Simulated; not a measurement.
# Angle-resolved view of the (100) face of wurtzite AlN (16-atom slab), part 2 of 2

How far below the vacuum do the levels of the (100) face of wurtzite AlN (16-atom slab) lie, and where along the normal do they sit?

DFT, PBE, plane-wave PAW, default files, scalar-relativistic.

So far, work function, upper face (eV): step 3 (relaxation) 5.15.

**4. Layer-resolved bands, DOS and potential (continued)**

The intensity has structure finer than the step of the table below, so its rows give means over 0.5 eV, whole bins alone (the curve runs from -18.3 to 1.38 eV). Peaks (eV: height): N K -2.62: 100.0; N K, E along x -2.62: 96.2; N K, E along y -2.62: 120; N K, E along z -2.73: 84.1, -1.52: 81.2; Al K-beta -14.62: 95.9, -2.83: 99.9.

Shapes are the site's partial DOS without matrix elements, which overweights lines from ligand s bands. Table of intensity by emission energy less the core level's binding energy, zero at the Fermi level; means over each step; 7 of 9 lines; values in % of the unpolarised maximum:

| emission energy less the core level's binding energy (eV) | N K | N K, E along x | N K, E along y | N K, E along z | Al K-beta | Al K-beta, E along x | Al K-beta, E along y |
| --- | --- | --- | --- | --- | --- | --- | --- |
| -18.0 | 0.0886 | 0.0799 | 0.0933 | 0.0926 | 4.83 | 4.44 | 5.08 |
| -17.5 | 0.103 | 0.0923 | 0.109 | 0.108 | 7.36 | 6.79 | 7.69 |
| -17.0 | 0.133 | 0.117 | 0.142 | 0.139 | 12.9 | 12.0 | 13.4 |
| -16.5 | 0.198 | 0.174 | 0.215 | 0.206 | 24.7 | 23.1 | 25.5 |
| -16.0 | 0.309 | 0.271 | 0.339 | 0.319 | 44.0 | 42.0 | 45.1 |
| -15.5 | 0.433 | 0.378 | 0.472 | 0.449 | 67.4 | 66.0 | 68.8 |
| -15.0 | 0.517 | 0.436 | 0.574 | 0.541 | 88.0 | 86.6 | 92.1 |
| -14.5 | 0.526 | 0.400 | 0.600 | 0.578 | 94.0 | 88.5 | 102 |
| -14.0 | 0.561 | 0.318 | 0.638 | 0.726 | 78.9 | 65.5 | 89.9 |
| -13.5 | 0.802 | 0.293 | 0.906 | 1.21 | 60.9 | 35.8 | 76.2 |
| -13.0 | 0.868 | 0.301 | 0.973 | 1.33 | 45.2 | 18.0 | 61.2 |
| -12.5 | 0.557 | 0.271 | 0.611 | 0.787 | 25.6 | 10.0 | 34.9 |
| -12.0 | 0.362 | 0.262 | 0.388 | 0.437 | 12.8 | 6.42 | 16.7 |
| -11.5 | 0.339 | 0.289 | 0.358 | 0.370 | 7.62 | 4.78 | 9.42 |
| -11.0 | 0.374 | 0.337 | 0.393 | 0.391 | 5.55 | 4.00 | 6.55 |
| -10.5 | 0.438 | 0.404 | 0.460 | 0.450 | 4.61 | 3.67 | 5.24 |
| -10.0 | 0.534 | 0.499 | 0.561 | 0.542 | 4.26 | 3.66 | 4.68 |
| -9.5 | 0.681 | 0.642 | 0.718 | 0.684 | 4.34 | 3.98 | 4.64 |
| -9.0 | 0.923 | 0.876 | 0.976 | 0.916 | 4.93 | 4.74 | 5.17 |
| -8.5 | 1.39 | 1.33 | 1.49 | 1.35 | 6.47 | 6.43 | 6.75 |
| -8.0 | 2.77 | 2.71 | 3.09 | 2.52 | 10.7 | 10.8 | 11.3 |
| -7.5 | 8.52 | 8.65 | 9.36 | 7.56 | 23.4 | 24.0 | 24.5 |
| -7.0 | 23.9 | 24.3 | 25.0 | 22.5 | 49.4 | 51.4 | 49.3 |
| -6.5 | 40.5 | 39.1 | 42.9 | 39.4 | 73.8 | 77.3 | 72.6 |
| -6.0 | 44.9 | 39.3 | 49.3 | 46.2 | 78.5 | 83.4 | 79.1 |
| -5.5 | 40.9 | 33.3 | 42.5 | 46.7 | 72.5 | 79.8 | 72.8 |
| -5.0 | 40.5 | 33.0 | 40.8 | 47.6 | 70.8 | 79.6 | 70.2 |
| -4.5 | 47.4 | 43.0 | 45.2 | 53.9 | 77.3 | 88.4 | 72.2 |
| -4.0 | 57.6 | 58.9 | 53.7 | 60.2 | 85.8 | 98.6 | 74.4 |
| -3.5 | 71.3 | 74.0 | 72.5 | 67.5 | 92.7 | 104 | 78.7 |
| -3.0 | 90.8 | 89.5 | 103 | 79.6 | 98.8 | 109 | 82.9 |
| -2.5 | 96.5 | 94.7 | 115 | 79.6 | 93.1 | 108 | 75.8 |
| -2.0 | 75.1 | 76.0 | 80.3 | 69.1 | 70.8 | 87.4 | 57.2 |
| -1.5 | 57.0 | 45.6 | 47.3 | 78.0 | 50.7 | 61.0 | 43.6 |
| -1.0 | 32.7 | 28.1 | 21.2 | 48.8 | 35.0 | 43.2 | 28.3 |
| -0.5 | 15.7 | 21.6 | 8.10 | 16.7 | 25.1 | 31.0 | 17.7 |
| 0.0 | 7.83 | 11.7 | 4.24 | 5.98 | 15.9 | 16.6 | 11.4 |
| 0.5 | 2.56 | 3.18 | 1.72 | 2.01 | 7.36 | 7.01 | 5.68 |
| 1.0 | 1.03 | 1.08 | 0.886 | 1.01 | 3.69 | 3.86 | 3.01 |

Sums over each group's atoms; left-over states aren't shared out by site. Site centres, by row:

| group | element | shell | occupied states | centre of occupied part (eV) | centre up to the window's top (eV) |
| --- | --- | --- | --- | --- | --- |
| layer 1 | N | 2s | 1.6 | -11.85 | -10.35 |
| layer 1 | N | 2p | 4.177 | -2.313 | -1.502 |
| layer 1 | Al | 3s | 0.8084 | -6.106 | -2.949 |
| layer 1 | Al | 3p | 1.304 | -5.746 | -0.2036 |
| layer 2 | Al | 3s | 0.5702 | -8.407 | -5.642 |
| layer 2 | Al | 3p | 1.367 | -8.221 | -3.593 |
| layer 2 | N | 2s | 1.429 | -13.92 | -11.09 |
| layer 2 | N | 2p | 4.609 | -4.278 | -3.766 |
| layer 3 | Al | 3s | 0.5636 | -8.703 | -6.119 |
| layer 3 | Al | 3p | 1.352 | -8.74 | -3.357 |
| layer 3 | N | 2s | 1.412 | -13.53 | -10.33 |
| layer 3 | N | 2p | 4.623 | -3.779 | -3.42 |
| middle | Al | 3s | 1.119 | -8.669 | -6.413 |
| middle | Al | 3p | 2.688 | -8.642 | -3.232 |
| middle | N | 2s | 2.799 | -13.85 | -10.72 |
| middle | N | 2p | 9.268 | -4.029 | -3.598 |
| other layers | Al | 3s | 1.942 | -7.535 | -4.472 |
| other layers | Al | 3p | 4.023 | -7.593 | -2.011 |
| other layers | N | 2s | 4.442 | -13.05 | -10.58 |
| other layers | N | 2p | 13.41 | -3.494 | -2.861 |

Shapes are the site's partial DOS without matrix elements, which overweights lines from ligand s bands. Emission peaks, by row:

| line | energy (eV) | height (%) |
| --- | --- | --- |
| N K | -6.1 | 45.63 |
| N K | -2.65 | 100 |
| N K, E along x | -6.3 | 41.64 |
| N K, E along x | -2.55 | 96.33 |
| N K, E along y | -6.05 | 50.37 |
| N K, E along y | -2.6 | 120.3 |
| N K, E along z | -5.75 | 47 |
| N K, E along z | -2.7 | 84.17 |
| N K, E along z | -1.5 | 81.45 |
| Al K-beta | -14.6 | 95.92 |
| Al K-beta | -6.15 | 79.91 |
| Al K-beta | -2.85 | 100 |
| Al K-beta, E along x | -14.7 | 92.23 |
| Al K-beta, E along x | -6.1 | 84.15 |
| Al K-beta, E along x | -2.75 | 111.3 |
| Al K-beta, E along y | -14.55 | 103.8 |
| Al K-beta, E along y | -6.1 | 80.09 |
| Al K-beta, E along y | -2.95 | 83.62 |
| Al K-beta, E along z | -14.55 | 92.62 |
| Al K-beta, E along z | -6.25 | 76.12 |
| Al K-beta, E along z | -2.85 | 105.5 |
| Al L2,3 | -15.15 | 43.51 |
| Al L2,3 | -13.25 | 22.34 |
| Al L2,3 | -6.15 | 100 |
| Al L2,3 | -0.4 | 16.99 |

Broadened DOS, unweighted empty DOS against E, zero at the Fermi level; read off at these points:

| E (eV) | broadened DOS, unweighted empty DOS (states/eV/cell) |
| --- | --- |
| -0.93 | 3.8e-5 |
| -0.62 | 0.00802 |
| -0.33 | 0.297 |
| -0.03 | 2.12 |
| 0.28 | 3.62 |
| 0.57 | 2.93 |
| 0.88 | 2.44 |
| 1.18 | 1.04 |
| 1.48 | 0.456 |
| 1.77 | 0.385 |
| 2.08 | 0.546 |
| 2.27 | 0.630 |
| 2.58 | 1.26 |
| 2.77 | 1.83 |
| 2.88 | 1.83 |
| 3.17 | 0.940 |
| 3.48 | 1.67 |
| 3.77 | 4.38 |
| 4.08 | 5.60 |
| 4.38 | 5.39 |
| 4.67 | 6.93 |
| 4.97 | 8.31 |
| 5.28 | 6.92 |

Recipe: projected DOS times atomic cross section and asymmetry factor (unpolarised light, 60° from the beam), occupied states only, Fermi edge at 300 K, a Lorentzian width of 0.05 eV growing by 0.03 eV per eV of binding energy, and a resolution of 0.15 eV. Each atom is damped by exp[−depth/(λ cos θ)], θ = 45° from the normal, λ from the universal curve. Curves are cut 10 eV under the photon energy, above any shell that the free atom's threshold puts out of reach, or at the lower edge of the window: 11.2 eV at 21.2 eV, 18.4 eV at 100 eV, 18.4 eV at 1486.7 eV, 18.4 eV at 2150 eV and 18.4 eV at 9251.7 eV. Matrix elements of the solid and inelastic losses aren't modelled, nor non-dipole terms, which matter above 3 keV.

How the area divides among the shells (%):

| shell | 21.2 eV | 100 eV | 1486.7 eV | 2150 eV | 9251.7 eV |
| --- | --- | --- | --- | --- | --- |
| N 2s | 0.0 | 29.6 | 68.8 | 69.5 | 66.2 |
| N 2p | 99.1 | 63.0 | 9.3 | 6.5 | 1.4 |
| Al 3s | 0.5 | 2.9 | 17.8 | 20.7 | 31.1 |
| Al 3p | 0.4 | 4.5 | 4.1 | 3.3 | 1.2 |

Regions along c: top from 15.7 to 22.0 Å, middle from 10.6 to 15.3 Å.

States with weight above 0.08 nearest the zero at X of the zone, within the window kept, -7.3 to 5.1 eV (levels that the program groups as degenerate share a row):

| E (eV) | weight, total | weight, top | weight, middle |
| --- | --- | --- | --- |
| -4.36 | 2.00 | 0.29 | 1.20 |
| -4.17 | 2.00 | 0.63 | 0.43 |
| -3.11 | 2.00 | 0.14 | 1.39 |
| -2.95 | 2.00 | 0.42 | 1.06 |
| -2.50 | 2.00 | 0.90 | 0.14 |
| -2.37 | 2.00 | 0.72 | 0.43 |
| -1.36 | 2.00 | 0.94 | 0.09 |
| 1.55 | 2.00 | 0.94 | 0.07 |
| 1.94 | 2.00 | 0.94 | 0.10 |
| 4.25 | 2.00 | 0.14 | 1.61 |

States with weight above 0.08 nearest the zero at Γ of the zone, within the window kept, -7.3 to 5.1 eV (levels that the program groups as degenerate share a row):

| E (eV) | weight, total | weight, top | weight, middle |
| --- | --- | --- | --- |
| -2.12 | 1.00 | 0.03 | 0.85 |
| -1.87 | 1.00 | 0.21 | 0.52 |
| -1.86 | 1.00 | 0.15 | 0.46 |
| -1.85 | 1.00 | 0.15 | 0.54 |
| -1.59 | 1.00 | 0.41 | 0.12 |
| -1.52 | 1.00 | 0.31 | 0.30 |
| -0.78 | 1.00 | 0.43 | 0.10 |
| -0.50 | 1.00 | 0.41 | 0.13 |
| 0.16 | 1.00 | 0.49 | 0.01 |
| 0.16 | 1.00 | 0.49 | 0.01 |

States with weight above 0.08 nearest the zero at Y of the zone, within the window kept, -7.3 to 5.1 eV (levels that the program groups as degenerate share a row):

| E (eV) | weight, total | weight, top | weight, middle |
| --- | --- | --- | --- |
| -3.08 | 2.00 | 0.38 | 1.06 |
| -2.98 | 2.00 | 0.51 | 0.83 |
| -2.95 | 2.00 | 0.30 | 1.14 |
| -2.60 | 2.00 | 0.36 | 1.07 |
| -2.55 | 2.00 | 0.60 | 0.61 |
| -2.18 | 2.00 | 0.15 | 1.25 |
| -1.52 | 2.00 | 0.84 | 0.23 |
| 0.11 | 2.00 | 0.97 | 0.04 |
| 0.16 | 2.00 | 0.98 | 0.02 |
| 3.58 | 2.00 | 0.72 | 0.48 |

States with weight above 0.08 nearest the zero at S of the zone, within the window kept, -7.3 to 5.1 eV (levels that the program groups as degenerate share a row):

| E (eV) | weight, total | weight, top | weight, middle |
| --- | --- | --- | --- |
| -4.14 | 2.00 | 0.38 | 1.17 |
| -4.00 | 2.00 | 0.47 | 0.94 |
| -3.08 | 2.00 | 0.51 | 0.67 |
| -2.97 | 2.00 | 0.28 | 1.44 |
| -2.57 | 2.00 | 0.21 | 1.19 |
| -2.44 | 2.00 | 0.77 | 0.36 |
| -2.11 | 2.00 | 0.70 | 0.47 |
| -1.32 | 2.00 | 0.96 | 0.05 |
| 0.82 | 2.00 | 0.94 | 0.06 |
| 2.60 | 2.00 | 0.96 | 0.06 |

The largest force component on a free atom is 0.041 eV/Å, a little over the usual target of 0.03 eV/Å. At the Fermi level the DOS is 3.17 states/eV a cell, and on the broadened curves N 2p holds 65 % of the total there.

**5. Core levels by total-energy differences**

System of this step: AlN. The cell holds 32 atoms: 16 N and 16 Al. Its edges and angles: a = 6.226 Å, b = 4.981 Å, c = 25.885 Å, α = 90.0°, β = 90.0°, γ = 90.0°. It derives from AlN. How the cell was made: stoichiometric; both faces alike. Regions: L1, 4 atoms (2 Al and 2 N); L2, 4 atoms (2 N and 2 Al); L3, 4 atoms (2 N and 2 Al); mid, 8 atoms (4 Al and 4 N); rest, 12 atoms (6 Al and 6 N). Vacuum lies along c.

XPS shifts tell sites apart. Each chosen atom gets a core hole in a self-consistent pass of its own, in a cell repeated 2×1×1 to part the hole from its images.

The input, input.yaml:

```yaml
crystal:
  lattice:
    - [6.226, 0.0, 0.0]
    - [0.0, 4.981, 0.0]
    - [0.0, 0.0, 25.885102634]
  atoms:
    - { symbol: N_h, position: [0.125, 0.6165648006, 0.6945672577] }
    - { symbol: "N", position: [0.625, 0.6165648006, 0.6945672577] }
    - { symbol: Al_h, position: [0.125, -0.0272819337, 0.688085798] }
    - { symbol: Al, position: [0.625, -0.0272819337, 0.688085798] }
    - { symbol: Al_h, position: [0.125, 0.5075716564, 0.6247802492] }
    - { symbol: Al, position: [0.625, 0.5075716564, 0.6247802492] }
    - { symbol: N_h, position: [0.125, 0.1239379556, 0.6223857047] }
    - { symbol: "N", position: [0.625, 0.1239379556, 0.6223857047] }
    - { symbol: Al_h, position: [0.375, -0.0006812043, 0.5867216588] }
    - { symbol: Al, position: [0.875, -0.0006812043, 0.5867216588] }
    - { symbol: N_h, position: [0.375, 0.6187134597, 0.5869506702] }
    - { symbol: "N", position: [0.875, 0.6187134597, 0.5869506702] }
    - { symbol: Al, position: [0.375, 0.5, 0.517358357] }
    - { symbol: Al, position: [0.875, 0.5, 0.517358357] }
    - { symbol: N_h, position: [0.375, 0.12, 0.517358357] }
    - { symbol: "N", position: [0.875, 0.12, 0.517358357] }
    - { symbol: Al, position: [0.125, 0.0, 0.482641643] }
    - { symbol: Al, position: [0.625, 0.0, 0.482641643] }
    - { symbol: "N", position: [0.125, 0.62, 0.482641643] }
    - { symbol: "N", position: [0.625, 0.62, 0.482641643] }
    - { symbol: Al, position: [0.125, 0.4993187957, 0.4132783412] }
    - { symbol: Al, position: [0.625, 0.4993187957, 0.4132783412] }
    - { symbol: "N", position: [0.125, 0.1187134597, 0.4130493298] }
    - { symbol: "N", position: [0.625, 0.1187134597, 0.4130493298] }
    - { symbol: Al, position: [0.375, 0.0075716564, 0.3752197508] }
    - { symbol: Al, position: [0.875, 0.0075716564, 0.3752197508] }
    - { symbol: "N", position: [0.375, 0.6239379556, 0.3776142953] }
    - { symbol: "N", position: [0.875, 0.6239379556, 0.3776142953] }
    - { symbol: Al, position: [0.375, 0.4727180663, 0.311914202] }
    - { symbol: Al, position: [0.875, 0.4727180663, 0.311914202] }
    - { symbol: "N", position: [0.375, 0.1165648006, 0.3054327423] }
    - { symbol: "N", position: [0.875, 0.1165648006, 0.3054327423] }
kpoints:
  mp_grid: { grid: [4, 6, 1] }
scf:
  occupations: { method: fermi_dirac, width: 0.02 }
  n_extra_bands: 13
hamiltonian:
  xc: pbe
  pseudopotentials: { kind: paw }
output:
  forces: true
  write_potential: true
  volumetric_format: []
  core_levels:
    shells: { N_h: "1s", Al_h: "2p" }
    counted_from: fermi_level
    add_spin: always
```

Started as:

```bash
$ dft run input.yaml --threads 4 --pin off --max-ram 14336MiB --backend cpu --events-out ev --progress --plain --runs-dir out
```

Wall time 1.6 h (4 threads of Intel Xeon at 2.50GHz (Skylake/Cascade Lake), shared host); peak memory 4.1 GiB.

Numbers from this step:

| Quantity | Value |
| --- | --- |
| free energy | -14767.3601 eV |
| energy at zero smearing | -14767.3565 eV |
| smearing term TS | 0.007252 eV |
| symmetry operations | 1 |

Each level is the free energy with the hole less that without it. The electron goes to the Fermi level, so the difference is a binding energy from E_F. The hole's nearest image is 5.0 Å away.

| atom | region | shell | level (eV) | shift (eV) | j lines (eV) | doubts |
| --- | --- | --- | --- | --- | --- | --- |
| N1 | layer 1 | 1s | 393.68 | -2.60 | - | stability check not made |
| Al3 | layer 1 | 2p | 72.39 | -0.96 | 72.67 / 72.25 | - |
| Al5 | layer 2 | 2p | 72.61 | -0.74 | 72.88 / 72.47 | lower state not reached |
| N7 | layer 2 | 1s | 395.63 | -0.65 | - | stability check not made |
| Al9 | layer 3 | 2p | 73.35 | +0.00 | 73.63 / 73.21 | stability check not made |
| N11 | layer 3 | 1s | 395.67 | -0.61 | - | - |
| N15 | middle | 1s | 396.28 | +0.00 | - | magnetization residual over threshold, negative dielectric reading |

Levels of p, d and f shells are means over their two j lines, weighted by degeneracy; the splitting comes from the atom's own solve. Shifts count from the last listed atom of each element.

The N 1s lines of the listed atoms alone (other atoms of the cell aren't counted), as Gaussians 0.3 eV wide, no depth weighting. The intensity by N 1s level; read off at these points:

N 1s level (eV), intensity (%) and a bar:
```
   393.10          0 
   393.20          0 
   393.30          1 
   393.40          4 #
   393.50         18 #####
   393.60         41 ############
   393.68         51 ###############
   393.70         50 ###############
   393.80         33 ##########
   393.90         12 ####
   394.00          2 #
   394.10          0 
   394.20          0 
   394.30          0 
   394.40          0 
   394.50          0 
   394.60          0 
   394.70          0 
   394.80          0 
   394.90          0 
   395.00          0 
   395.10          0 
   395.20          0 
   395.30          3 #
   395.40         16 #####
   395.50         51 ###############
   395.60         93 ############################
   395.65        100 ##############################
   395.70         93 ############################
   395.80         51 ###############
   395.90         16 #####
   396.00          7 ##
   396.10         19 ######
   396.20         42 #############
   396.28         51 ###############
   396.30         50 ###############
   396.40         32 ##########
   396.50         11 ###
   396.60          2 #
   396.70          0 
   396.80          0 
   396.90          0
```

The Al 2p lines of the listed atoms alone (other atoms of the cell aren't counted), as Gaussians 0.5 eV wide, no depth weighting. Table of intensity by Al 2p level; read off at these points:

Al 2p level (eV), intensity (%) and a bar:
```
    71.30          0 
    71.40          0 
    71.50          0 
    71.60          0 
    71.70          2 #
    71.80          5 ##
    71.90         14 ####
    72.00         29 #########
    72.10         50 ###############
    72.20         73 ######################
    72.30         91 ###########################
    72.40         99 ##############################
    72.44        100 ##############################
    72.50         98 #############################
    72.60         89 ###########################
    72.70         78 #######################
    72.80         68 ####################
    72.90         62 ###################
    73.00         62 ##################
    73.10         63 ###################
    73.20         62 ###################
    73.30         57 #################
    73.40         49 ###############
    73.50         41 ############
    73.60         34 ##########
    73.70         27 ########
    73.80         19 ######
    73.90         11 ###
    74.00          5 ##
    74.10          2 #
    74.20          1 
    74.30          0 
    74.40          0 
    74.50          0
```

**6. What came out**

```yaml
work_function: 5.17 eV
states_held_at_the_top: 0.11 eV at Y (49 % on each face); 0.16 eV at Γ (50 % on each face); 0.16 eV at Γ (49 % on each face); 0.82 eV at S (47 % on each face)
n_core_shifts_among_the_listed_atoms_from_the_last_listed_one: -2.60 to +0.00 eV
al_core_shifts_among_the_listed_atoms_from_the_last_listed_one: -0.96 to +0.00 eV
```

What this shows: The Fermi level of the (100) face of wurtzite AlN (16-atom slab) lies 5.17 eV below the vacuum. 9 levels of weight over 0.3 between −3.0 and 3.0 eV at the labelled points keep to the outer layers (over 36 % in the top region, under 6 % in the middle), as surface states do; of these the nearest to the zero is at 0.11 eV (Y), an empty state that only inverse or two-photon photoemission would see. Core shifts: N -2.60 to +0.00 eV; Al -0.96 to +0.00 eV. Among the sites run, the most bound N 1s level is that of N15 (middle), bonded to 4 Al; the least bound, 2.60 eV shallower, that of N1 (layer 1), bonded to 2 Al. Electronegativity alone would give the other order, so something outweighs it here, such as the screening of the hole. Among the sites run, the most bound Al 2p level is that of Al9 (layer 3), bonded to 4 N; the least bound, 0.96 eV shallower, that of Al3 (layer 1), bonded to 2 N. That is the order that electronegative neighbours give as a rule, though screening of the hole enters too. At 21.2 eV the valence spectrum has its highest listed peaks within 10.8 eV at 1.4 eV (N 2p), 2.5 eV (N 2p), 4.0 eV (N 2p), 4.6 eV (N 2p) and 6.0 eV (N 2p). At 1486.7 eV the valence spectrum has its highest listed peaks within 13 eV at 2.6 eV (N 2p), 3.1 eV (mixed, N 2p leading), 4.0 eV (mixed, Al 3s leading), 4.7 eV (mixed, Al 3s leading) and 6.0 eV (Al 3s), and the deeper N 2s line at 14.4 eV is higher still. The shell named is the one with most of the intensity, cross sections included, not always the one with most states there. In the main run, from 1486.7 eV towards hard X-rays the Al 3s share grows by 13 points, as its cross section falls more slowly with photon energy than those of the shells it gains on. The slab's own atoms span 10.1 Å, so bulk bands appear as a few quantum-well levels, and states of the two faces can mix.

[Logs are printed without paths, hosts, clocks, repeated set-up lines and the standing remarks that a program may print on its own settings, such as how far it seeks lower states.]

[Hosts, paths, dates, database ids (printed as entryN), source tags and the programs' standing remarks are cut or masked in the printed files.]

[Maps of the electrostatic potential energy from the program leave out the sawtooth potential of an applied field or a dipole correction, so their vacuum need not be flat; work functions include it.]
